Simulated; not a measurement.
## Spin Hall response of CdSe

Wanted: a Wannier model of CdSe with spin–orbit coupling and its spin Hall conductivity.

Method: PBE, plane waves, spinors with spin–orbit coupling; Wannier interpolation on the program's states.

### Step 1. The starting structure

It takes space group F-43m (No. 216, cubic). The conventional cell has a = 6.141 Å, b = 6.141 Å, c = 6.141 Å, α = 90.00°, β = 90.00°, γ = 90.00°. Nearest to Cd lie 4 Se at 2.66 Å. Se has 4 Cd at 2.66 Å nearest. Farther neighbours and most contacts between anions are not listed.

The cell is taken from the Materials Project. The cell comes from a database of computed structures and need not be a phase that has been made.

### Step 2. SCF on spinors

Without spin–orbit coupling the spin Hall conductivity of a non-magnetic crystal vanishes, so the run uses two-component states. It also sets the energy scale for the windows of the Wannier step. A path through the zone is solved too, as a test for the model.

The input, input.yaml:

```yaml
crystal:
  lattice:
    - [0.0, 3.0702711986, 3.0702711986]
    - [3.0702711986, 0.0, 3.0702711986]
    - [3.0702711986, 3.0702711986, 0.0]
  atoms:
    - { symbol: Cd, position: [0.0, 0.0, 0.0] }
    - { symbol: Se, position: [0.75, 0.75, 0.75] }
kpoints:
  mp_grid: { grid: [6, 6, 6] }
  band_path:
    path:
      - [0.0, 0.0, 0.0]
      - [-0.5, -0.5, 0.0]
      - [-0.375, -0.375, 0.25]
      - [-0.375, 0.0, 0.375]
      - [0.0, 0.0, 0.0]
      - [0.0, 0.0, 0.5]
    npoints: 15
scf:
  occupations: { method: fermi_dirac, width: 0.05 }
  n_extra_bands: 4
  max_iter: 120
hamiltonian:
  xc: pbe
magnetization:
  noncollinear: true
  spin_orbit: true
output:
  write_bands: true
  eigenvalues: true
checkpoint:
  write: ck
```

On the command line:

```
$ dft run input.yaml --threads 2 --pin off --max-ram 5120MiB --backend cpu --events-out ev --progress --plain --runs-dir out
```

Numbers of over 12 decimals in the logs are rounded to 6 here.

The log of the run:

```text
scf.n_extra_bands = 4 over 36 filled bands (N_el = 36.0): the run solves 40 bands
Engine: dft, x86_64-unknown-linux-gnu
Pseudopotentials: kind: paw_fr
Pseudopotential: Cd, paw_fr, valence charge 20, recommended cutoff 420 eV (normal), Cd.paw#standard-fr
Pseudopotential: Se, paw_fr, valence charge 16, recommended cutoff 420 eV (normal), Se.paw#standard-fr
Functional definition: PBE
  parameter kappa = 0.804
  parameter beta = 0.066725
  exchange = pbe_x(kappa = kappa, mu = beta*pi^2/3)
  correlation = pbe_c(beta = beta)
non-collinear run that drives no moment, with spin-orbit: no starting moment large enough to seed its density (crystal.atoms[].spin), no starting occupations that ask for one, no magnetisation constraint and no magnetic field, so the semilocal B_xc is pinned to zero
Crystal: 2 atoms, lattice volume = 57.884 Å³
Basis set: ecut = 420 eV, 1139 PW (Γ)
Bands: 40, of which v1, the nominal top of the filled ones, is band 36 counted from 1 (35 counted from 0)
Symmetry: 24 space group operations + 24 with time reversal
Magnetic group: BNS 216.75 (UNI 1577), of the structure as read, at distance tolerance 3.9e-5 Å
k-points: 16 of 216 (time reversal used)
Projection manifold: j_resolved (fully-relativistic pseudo-atomic orbitals)
Non-local potential: Cd, projectors of the file, l = 0: 3, l = 1: 4, l = 2: 4, l = 3: 2
Non-local potential: Se, projectors of the file, l = 0: 2, l = 1: 4, l = 2: 6, l = 3: 2
PAW form: soft (Blöchl's): semilocal exchange-correlation on the pseudo side does not see the compensation charge
PAW one-centre angular grid: Cd, 590 points (default); XC on 64 Gauss nodes
PAW one-centre angular grid: Se, 590 points (default); XC on 96 Gauss nodes
Initial density: superposition of atomic densities (chi_scale 0.1, normalization cell, long waves kept (reshape's long-wave potential 0.00 eV rms))
Initial wavefunctions: pseudopotential atomic-orbital guess
Functional: x = pbe(κ = 0.804, μ = 0.219515), c = pbe(β = 0.066725)
SCF iter   1: F=—  HF=-13728.231017 eV  |F-HF|=—  |Δ(HF+E_count)|=         —  Δρ=5.24e-2  dr2=1.59e0  dr2_m=0.00e0 (ungated)  ethr=3.10e-3  |M|=0.00e0 ∫|m|=0.00e0 μB  |m|>n=0.0e0 m-floor=0.0e0 τ_xc=0.0e0  β_m=0.30  ⟨swp⟩=8.1  Hψ=3011  notcnv=0
preconditioner: auto → none  [metal: Δε(μ)=0.064 eV  Ē_g=11.318 eV  σ=0.050 eV  W_gap=0.29  n_scr=14 (ndim 8)  ℏωp=20.7 eV  f_vac=0.182  D(μ)=0.12/eV (n_scr^D=0)  sad-step TF]
SCF iter   2: F=—  HF=-13727.886497 eV  |F-HF|=—  |Δ(HF+E_count)|=   3.45e-1  Δρ=3.34e-2  dr2=6.95e-1  dr2_m=0.00e0 (ungated)  ethr=3.10e-3  |M|=0.00e0 ∫|m|=0.00e0 μB  |m|>n=0.0e0 m-floor=0.0e0 τ_xc=0.0e0  β_m=0.55  ⟨swp⟩=2.0  Hψ=830  notcnv=0
SCF iter   3: F=—  HF=-13727.642418 eV  |F-HF|=—  |Δ(HF+E_count)|=   2.44e-1  Δρ=6.94e-3  dr2=1.52e-2  dr2_m=0.00e0 (ungated)  ethr=1.93e-3  |M|=0.00e0 ∫|m|=0.00e0 μB  |m|>n=0.0e0 m-floor=0.0e0 τ_xc=0.0e0  β_m=0.66  ⟨swp⟩=3.1  Hψ=1017  notcnv=0
SCF iter   4: F=—  HF=-13727.640315 eV  |F-HF|=—  |Δ(HF+E_count)|=   2.10e-3  Δρ=1.62e-3  dr2=1.86e-3  dr2_m=0.00e0 (ungated)  ethr=4.22e-5  |M|=0.00e0 ∫|m|=0.00e0 μB  |m|>n=0.0e0 m-floor=0.0e0 τ_xc=0.0e0  β_m=0.66  ⟨swp⟩=2.0  Hψ=1344  notcnv=0
SCF iter   5: F=—  HF=-13727.639913 eV  |F-HF|=—  |Δ(HF+E_count)|=   4.02e-4  Δρ=1.98e-4  dr2=3.14e-5  dr2_m=0.00e0 (ungated)  ethr=5.17e-6  |M|=0.00e0 ∫|m|=0.00e0 μB  |m|>n=0.0e0 m-floor=0.0e0 τ_xc=0.0e0  β_m=0.64  ⟨swp⟩=2.6  Hψ=1086  notcnv=0
SCF iter   6: F=—  HF=-13727.639920 eV  |F-HF|=—  |Δ(HF+E_count)|=   6.30e-6  Δρ=1.15e-4  dr2=5.26e-6  dr2_m=0.00e0 (ungated)  ethr=8.73e-8  |M|=0.00e0 ∫|m|=0.00e0 μB  |m|>n=0.0e0 m-floor=0.0e0 τ_xc=0.0e0  β_m=0.66  ⟨swp⟩=2.0  Hψ=1088  notcnv=0
SCF iter   7: F=-13727.639922 eV  HF=-13727.639922 eV  |F-HF|=5.90e-8  |Δ(HF+E_count)|=   2.68e-6  Δρ=1.10e-5  dr2=3.97e-8  dr2_m=0.00e0 (ungated)  ethr=2.78e-10  |M|=0.00e0 ∫|m|=0.00e0 μB  |m|>n=0.0e0 m-floor=0.0e0 τ_xc=0.0e0  ⟨swp⟩=3.2  Hψ=2328  notcnv=0
SCF 1 converged in 7 iterations: F = -13727.639922 eV  dr2 = 3.97e-8
  greatest PAW one-centre occupation: 1.000 electrons in one spin orbital (limit 2), on the Cd atom at site 0 (counted from 0), in its partial waves of l = 0
NSCF: frozen V_eff on 76 k-points
SCF converged after 7 iterations
Magnetization: |M| = 0.0000 μB,  M = (+0.0000, +0.0000, +0.0000) μB
Absolute magnetization: 0.0000 μB (∫|m|)
  site 0: m = (+0.0000, +0.0000, +0.0000) μB, |m| = 0.0000 μB  (R = 1.10 Å)
  site 1: m = (+0.0000, +0.0000, +0.0000) μB, |m| = 0.0000 μB  (R = 1.10 Å)
Free energy (F): -13727.639922 eV
Harris-Foulkes:  -13727.639922 eV  (|F-HF|=5.90e-8)
Internal energy: -13727.639823 eV  (E = F + TS)
E sigma→0 (E₀):  -13727.639873 eV
Entropy (-TS):   -0.000099 eV (-0.050 meV/atom)
Fermi energy:    7.428741 eV
--- Per-component energies (eV) ---
  E_band       = -902.811265
  E_kinetic    = 623.562057
  E_local      = -6440.730650  (includes V_loc(G=0)·N_el)
  E_nonlocal   = -563.863115
  E_hartree    = 3059.327426
  E_xc         = -280.926724
  E_vxc        = -319.764995  (∫ρ·V_xc dr)
  E_paw        = -5996.721854  (= ΣΔE_a)
  E_vpaw       = -320.665417  (= ΣTr[D̂ρ^β])
  E_aug_tail   = -0.000611  (compensation charges beyond the density's cutoff)
  E_ewald      = -4128.286353
  E_smearing   = -0.000099  (= −TS)
  E_closure    = 0.000000  (closes the sum)
  Σ components = -13727.639922   (vs F -13727.639922, Δ=0.00e0)
--- Band table (eV; the first three rows and the last of 16) ---
  k-point 0: bands = [... 32 lower, 7.1942, 7.1942, 7.1942, 7.1942, 7.6243, 7.6243, 12.7354, 12.7354]
  k-point 1: bands = [... 32 lower, 6.7581, 6.7581, 6.9838, 7.0057, 8.9287, 8.9287, 12.7212, 12.7212]
  k-point 2: bands = [... 32 lower, 6.4037, 6.4037, 6.6310, 6.6519, 9.4390, 9.4390, 13.4395, 13.4395]
  k-point 15: bands = [... 32 lower, 4.9307, 5.0631, 5.0778, 5.1252, 11.4277, 11.4770, 11.5717, 11.6861]
```

Wall time 11 s (2 threads of Intel Xeon Platinum 8488C (Sapphire Rapids), shared host); peak memory 0.54 GiB.

Read from the output:

```
Fermi energy                      : 7.429 eV
gap, the smaller of mesh and path : 0.43 eV
```

The electronic bands at the labelled points (eV, zero at the Fermi level; v1 is the highest filled band, c1 the lowest empty one):

| point | v4 | v3 | v2 | v1 | c1 | c2 | c3 | c4 |
| --- | --- | --- | --- | --- | --- | --- | --- | --- |
| Γ | -0.23 | -0.23 | -0.23 | -0.23 | 0.20 | 0.20 | 5.31 | 5.31 |
| 0.53 of the way | -1.50 | -1.50 | -1.34 | -1.34 | 2.98 | 2.98 | 3.77 | 3.77 |
| X | -2.18 | -2.18 | -2.05 | -2.05 | 2.84 | 2.84 | 3.38 | 3.38 |
| 0.47 of the way | -2.38 | -2.34 | -2.03 | -2.02 | 3.06 | 3.08 | 3.67 | 3.72 |
| U | -2.80 | -2.72 | -1.79 | -1.79 | 3.35 | 3.37 | 4.68 | 4.79 |
| 0.53 of the way | -2.69 | -2.59 | -2.00 | -1.97 | 4.13 | 4.24 | 4.92 | 4.98 |
| K | -2.80 | -2.72 | -1.79 | -1.79 | 3.35 | 3.37 | 4.68 | 4.79 |
| 0.53 of the way | -1.58 | -1.53 | -0.70 | -0.68 | 2.56 | 2.60 | 5.17 | 5.27 |
| Γ | -0.23 | -0.23 | -0.23 | -0.23 | 0.20 | 0.20 | 5.31 | 5.31 |
| 0.47 of the way | -0.82 | -0.82 | -0.59 | -0.57 | 1.84 | 1.84 | 5.46 | 5.46 |
| L | -1.19 | -1.19 | -0.95 | -0.95 | 2.00 | 2.00 | 6.00 | 6.00 |

The electronic bands as a text plot (rows in eV, shown from -4.6 to 3.4 only):

```
    3.2 |        +++   +  +++        +    ++
    2.9 |      ++   ++++++                  +
    2.6 |     +                              +
    2.2 |                                     +
    1.9 |    +                                 +          +++++++
    1.6 |   +                                   +       ++
    1.2 |  +                                     +     +
    0.9 | +                                       +
    0.6 |+                                         +  +
    0.2 |                                           ++
   -0.1 |*                                         ***
   -0.4 |***                                  ****** ******
   -0.8 |* ***                              *** ** *** *********
   -1.1 | *  ***                         ***   *  *   *     *****
   -1.4 |  *   ***                     **    **  *
   -1.8 |   *    ****      *****  *****     *   *      *
   -2.1 |    *     ********    ****        *            *
   -2.4 |     *          **              **    *         *
   -2.8 |      *           **************     *           *
   -3.1 |       *                            *             *
   -3.4 |        **                         *
   -3.7 |          *                      **                *
   -4.1 |           **    ****************                   *
   -4.4 |             ******************                      ***
         Γ             X    U        K              Γ           L
```

The run, held to time reversal, converged; its Fermi energy lies at 7.43 eV on this program's zero.

### Step 3. Wannier functions

Hall sums need up to millions of k-points, far too many to solve directly. Wannier functions carry the Hamiltonian from a coarse mesh to any point. States in the frozen window are kept exactly on the mesh, and the wide outer window gives the s and p orbitals states to project on.

Trial orbitals: Cd 5s, Cd 4d, Se 4s and Se 4p (20 spinor functions). The windows are counted from 7.41 eV, midway between the highest filled and the lowest empty state of the run before: outer to 10.0 eV above it, frozen to -0.1 eV.

input.yaml, the sections that differ from step 2:

```yaml
kpoints:
  mp_grid: { grid: [6, 6, 6] }
checkpoint:
  read: ck
output:
  wannier:
    kmesh: [4, 4, 4]
    projections:
      - { species: Cd, l: s, shell: 5 }
      - { species: Cd, l: d, shell: 4 }
      - { species: Se, l: s, shell: 4 }
      - { species: Se, l: p, shell: 4 }
    seedname: w
    disentanglement: { window: [-5.51, 17.41], frozen_window: [-5.51, 7.27] }
# crystal, scf, hamiltonian, magnetization: as in step 2
```

The log of the run:

```text
[...]
Crystal: 2 atoms, lattice volume = 57.884 Å³
Basis set: ecut = 420 eV, 1139 PW (Γ)
Bands: 40, of which v1, the nominal top of the filled ones, is band 36 counted from 1 (35 counted from 0)
[... 1 set-up line left out ...]
[...]
k-points: 16 of 216 (time reversal used)
Projection manifold: j_resolved (fully-relativistic pseudo-atomic orbitals)
[...]
Stability of the state it starts from, as read at its close in the noncollinear treatment: not read negative (Ritz values of 1 − χ₀K, real part plus size of imaginary part, from 0.94 to 1.3, by its mixing steps under the symmetry group of the SCF that read it)
[...]
iter 1 solved again at ethr=1.65e-7 eV; its pass at ethr=3.10e-3 eV (dr2=5.96e-5 eV) is discarded
[...]
SCF iter   2: F=-13727.639922 eV  HF=-13727.639922 eV  |F-HF|=3.49e-8  |Δ(HF+E_count)|=   3.65e-8  Δρ=7.54e-6  dr2=2.05e-8  dr2_m=0.00e0 (ungated)  ethr=1.07e-10  |M|=0.00e0 ∫|m|=0.00e0 μB  |m|>n=0.0e0 m-floor=0.0e0 τ_xc=0.0e0  ⟨swp⟩=4.9  Hψ=1688  notcnv=0
SCF 1 converged in 2 iterations: F = -13727.639922 eV  dr2 = 2.05e-8
[...]
NSCF: frozen V_eff on 10 k-points
the Wannier pass solved 10 of the 64 points of its mesh, and has the states at the others by symmetry: states obtained by the crystal's operations at points that were solved too leave a residual of 4.29e-13 eV (read by the count's bands and the next), within 5.56e-6 eV
[...]
SCF converged after 2 iterations
Magnetization: |M| = 0.0000 μB,  M = (+0.0000, +0.0000, +0.0000) μB
Absolute magnetization: 0.0000 μB (∫|m|)
  site 0: m = (+0.0000, +0.0000, +0.0000) μB, |m| = 0.0000 μB  (R = 1.10 Å)
  site 1: m = (+0.0000, +0.0000, +0.0000) μB, |m| = 0.0000 μB  (R = 1.10 Å)
Free energy (F): -13727.639922 eV
[...]
Internal energy: -13727.639823 eV  (E = F + TS)
E sigma→0 (E₀):  -13727.639873 eV
Entropy (-TS):   -0.000099 eV (-0.050 meV/atom)
Fermi energy:    7.428768 eV
[...]
--- Band table (eV; the first three rows and the last of 16) ---
  k-point 0: bands = [... 32 lower, 7.1942, 7.1942, 7.1942, 7.1942, 7.6244, 7.6244, 12.7354, 12.7354]
  k-point 1: bands = [... 32 lower, 6.7581, 6.7581, 6.9838, 7.0057, 8.9288, 8.9288, 12.7213, 12.7213]
  k-point 2: bands = [... 32 lower, 6.4037, 6.4037, 6.6310, 6.6519, 9.4390, 9.4390, 13.4395, 13.4395]
  k-point 15: bands = [... 32 lower, 4.9307, 5.0631, 5.0778, 5.1252, 11.4278, 11.4771, 11.5717, 11.6862]
```

Run time: 13 s. Hardware: 2 threads; peak memory 0.56 GiB; 19 s of CPU time.

The run wrote the overlaps, projections and energies for the next step.

### Step 4. What came out

- Hall conductivities: none obtained

No Hall value is taken from this chain: it ended before the sums over the zone.

[Logs and program files are shortened in this print: banners, set-up blocks, solver, clock and traceback lines can be left out without a mark of their own.]

[Logs are printed without paths, hosts, clocks, repeated set-up lines and the standing remarks that a program may print on its own settings, such as how far it seeks lower states.]

[Hosts, paths, dates, database ids (printed as entryN), source tags and the programs' standing remarks are cut or masked in the printed files.]

[Where a cell is said to come from a database of computed structures, the database is the Materials Project.]

[Lattice constants of own cells that a recipe calls measured were typed without a cited source.]
